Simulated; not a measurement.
**A failed many-body run on CsGeCl3 (R3m)**

A first try at the G0W0 gap of CsGeCl3 (R3m), what the program said, and an input that works.

Method: G0W0 on PBE, plane waves, PAW.

**1. Set-up**

The structure is trigonal, space group R3m (No. 160). Conventional cell: a = 7.694 Å, b = 7.694 Å, c = 9.535 Å, α = 90.00°, β = 90.00°, γ = 120.00°. Nearest to Cs lie 12 Cl at 3.86 to 3.90 Å. Ge has 3 Cl at 2.37 Å nearest. Cl has 2 Ge at 2.37 to 3.10 Å and 4 Cs at 3.86 to 3.90 Å nearest. Farther neighbours and most contacts between anions are not listed.

The cell and positions are those that the Materials Project relaxed with its own functionals (PBE, PBE+U or r2SCAN), kept fixed. Spin-orbit coupling is left out unless a step names it. The default PAW set here is soft_2. Its files were made with PBE.

**2. First try**

Input file input.yaml:

```yaml
crystal:
  lattice:
    - [3.8468163907, 2.2209604787, 3.1783005336]
    - [-3.8468163907, 2.2209604787, 3.1783005336]
    - [0.0, -4.4419209574, 3.1783005336]
  atoms:
    - { symbol: Cs, position: [0.99840335, 0.99840335, 0.99840335] }
    - { symbol: Ge, position: [0.51553315, 0.51553315, 0.51553315] }
    - { symbol: Cl, position: [0.49671267, 0.49671267, 0.94863817] }
    - { symbol: Cl, position: [0.49671267, 0.94863817, 0.49671267] }
    - { symbol: Cl, position: [0.94863817, 0.49671267, 0.49671267] }
kpoints:
  mp_grid: { grid: [2, 2, 2] }
hamiltonian:
  xc: pbe
scf:
  occupations: { method: fixed }
gw:
  n_empty_bands: 171
  ecut_chi: 60
  qp_bands: [v2, c2]
  qp_kpoints: band_edges
  screening: { model: contour_deformation }
magnetization:
  spin_polarized: true
```

The run is started by

```
dft run input.yaml --threads 3 --pin off --max-ram 64512MiB --backend cuda --events-out ev --progress --plain --runs-dir out --devices 1 --max-vram 24GiB  # rebuilt from the run's record
```

Numbers of over 12 decimals in the logs are rounded to 6 here.

The program printed:

```text
Error: gw: with magnetization.spin_polarized: true — the χ₀/Σ pipeline is wired for the unpolarised channel only — the per-channel sum is not implemented; use an unpolarised deck
```

Wall time 0.03 s (3 threads of AMD EPYC 7R13 (Zen 3), shared host); peak memory 0.07 GiB.

**Diagnosis.**

The program refused the input before any cycle.

The program's message: “Error: gw: with magnetization.spin_polarized: true — the χ₀/Σ pipeline is wired for the unpolarised channel only — the per-channel sum is not implemented; use an unpolarised deck”

The fault: spin polarisation. The physics allows it, but this program's G0W0 serves unpolarised insulators alone.

**3. A better input**

Now the one-shot GW correction: screening in the RPA, then the self-energy of the levels asked for.

Edit input.yaml of step 2 so:

```diff
@@ -12,3 +12,3 @@
 kpoints:
-  mp_grid: { grid: [2, 2, 2] }
+  mp_grid: { grid: [4, 4, 4] }
 hamiltonian:
@@ -18,4 +18,4 @@
 gw:
-  n_empty_bands: 171
-  ecut_chi: 60
+  n_empty_bands: 342
+  ecut_chi: 95.0
   qp_bands: [v2, c2]
@@ -23,3 +23 @@
   screening: { model: contour_deformation }
-magnetization:
-  spin_polarized: true
```

The program printed:

```text
GPUs: using 1 of 1 available (devices: 1).
[...]
device memory: the entry about to start is reckoned to put 1.1 GiB on a device that reports 66.0 GiB free (of which the cap on the GPU budget leaves the run 24.0 GiB)
GPU FFT provider: cuFFT
GPU libraries: cuBLAS 13.8.2, cuFFT 12.4.0, cuSOLVER 12.3.4
Crystal: 5 atoms, lattice volume = 162.925 Å³
Basis set: ecut = 420 eV, 3179 PW (Γ)
Bands: 27, of which v1, the nominal top of the filled ones, is band 22 counted from 1 (21 counted from 0)
Symmetry: 6 space group operations
[...]
k-points: 13 of 64 (time reversal used)
[...]
GPU buffer pool allocated for 64000 grid points (all kernels)
GPU transforms: local potential and band sums: pruned to the plane-wave sphere, on 40×40×40
[...]
SCF iter   1: F=—  HF=-13211.044367 eV  |F-HF|=—  |Δ(HF+E_count)|=         —  Δρ=8.82e-4  dr2=1.61e-3  ethr=1.77e-3  ⟨swp⟩=5.3  Hψ=1422  notcnv=0  defer=34
[...]
0    21      1.2266   -20.8286     3.1404   -16.5183  0.7460     0.0191     0.0567  root
     0    22      1.4335   -20.1553     2.8624   -16.2180  0.7428     0.3246     0.3586  root
     0    23      7.3752    -4.1007    -3.3485    -7.8690  0.8315     7.7978     7.7950  root
     0    24      8.1260    -3.6941    -3.2911    -7.5459  0.8323     8.6918     8.6867  root
     6    21      1.5104   -21.0242     3.1740   -16.6714  0.7469     0.2946     0.3316  root
     6    22      3.0438   -18.8305     1.4523   -16.6140  0.7659     2.2688     2.2796  root
     6    23      6.2732    -8.4932    -3.5093   -12.7337  0.7892     7.0142     7.0044  root
     6    24      6.3520    -8.3873    -3.5278   -12.6165  0.7851     7.0625     7.0533  root
[...]
12    21      1.5475   -21.0914     3.1755   -16.7392  0.7471     0.3341     0.3708  root
    12    22      3.7940   -18.3348     1.0453   -16.5928  0.7723     3.0899     3.0973  root
    12    23      5.8986    -7.8371    -3.4011   -11.8750  0.7925     6.5422     6.5354  root
    12    24      5.8986    -7.8371    -3.4011   -11.8750  0.7925     6.5422     6.5354  root
[key lines of the parts left out:]
SCF converged after 6 iterations
Free energy (F): -13211.044462 eV
Fermi energy:    3.794029 eV
```

Wall time 12 s (1 × NVIDIA H100 80GB HBM3 (shared by 3 runs) with 3 threads); peak memory 1.7 GiB.

Numbers from this step:

- bands summed: 364
- RPA ε∞ on this mesh (eigenvalues): 3.701, 3.823, 3.823
- plane waves in the screening matrix: 347
- q-points in the mesh: 64
- G0W0 gap on the mesh: 3.438 eV
- k of the valence top: -0.5, -0.5, -0.5
- k of the conduction bottom: -0.5, -0.5, -0.5
- starting gap on the mesh: 2.105 eV
- Z at the valence top: 0.7723
- Z at the conduction bottom: 0.7925
- least direct G0W0 gap on the computed points: 3.438 eV

The gap on the mesh goes from 2.10 eV to 3.44 eV, a correction of +1.33 eV. Between the two edge states, bare exchange in place of the xc potential would open the gap by 5.78 eV, and correlation takes back 4.45 eV.

**4. Outcome**

| Quantity | Value |
| --- | --- |
| first try | refused after 0.03 s |
| better run | G0W0 gap on the mesh 3.44 eV (4×4×4 mesh, 342 empty bands, screening to 95 eV) |

**Reading.** The second run differs in: mesh, empty bands, screening cutoff (eV) and spin polarised. Bands and cutoff are finite, so the gap is not at the basis limit. The miss can reach some tenths of an eV and take either sign; the mesh is an error of its own. The many-body steps are scalar-relativistic: spin-orbit coupling is not in them.

[Paths, hosts, dates, memory and timing lines, banners, echoed tables and standing remarks are left out of the program output.]

[Logs are printed without paths, hosts, clocks, repeated set-up lines and the standing remarks that a program may print on its own settings, such as how far it seeks lower states.]

[Runs of the session that timed out or met a known fault of the program may be left out.]

[Cells called generated may have been cut or substituted from an entry of the Crystallography Open Database or the Materials Project.]

[Hosts, paths, dates, database ids (printed as entryN), source tags and the programs' standing remarks are cut or masked in the printed files.]
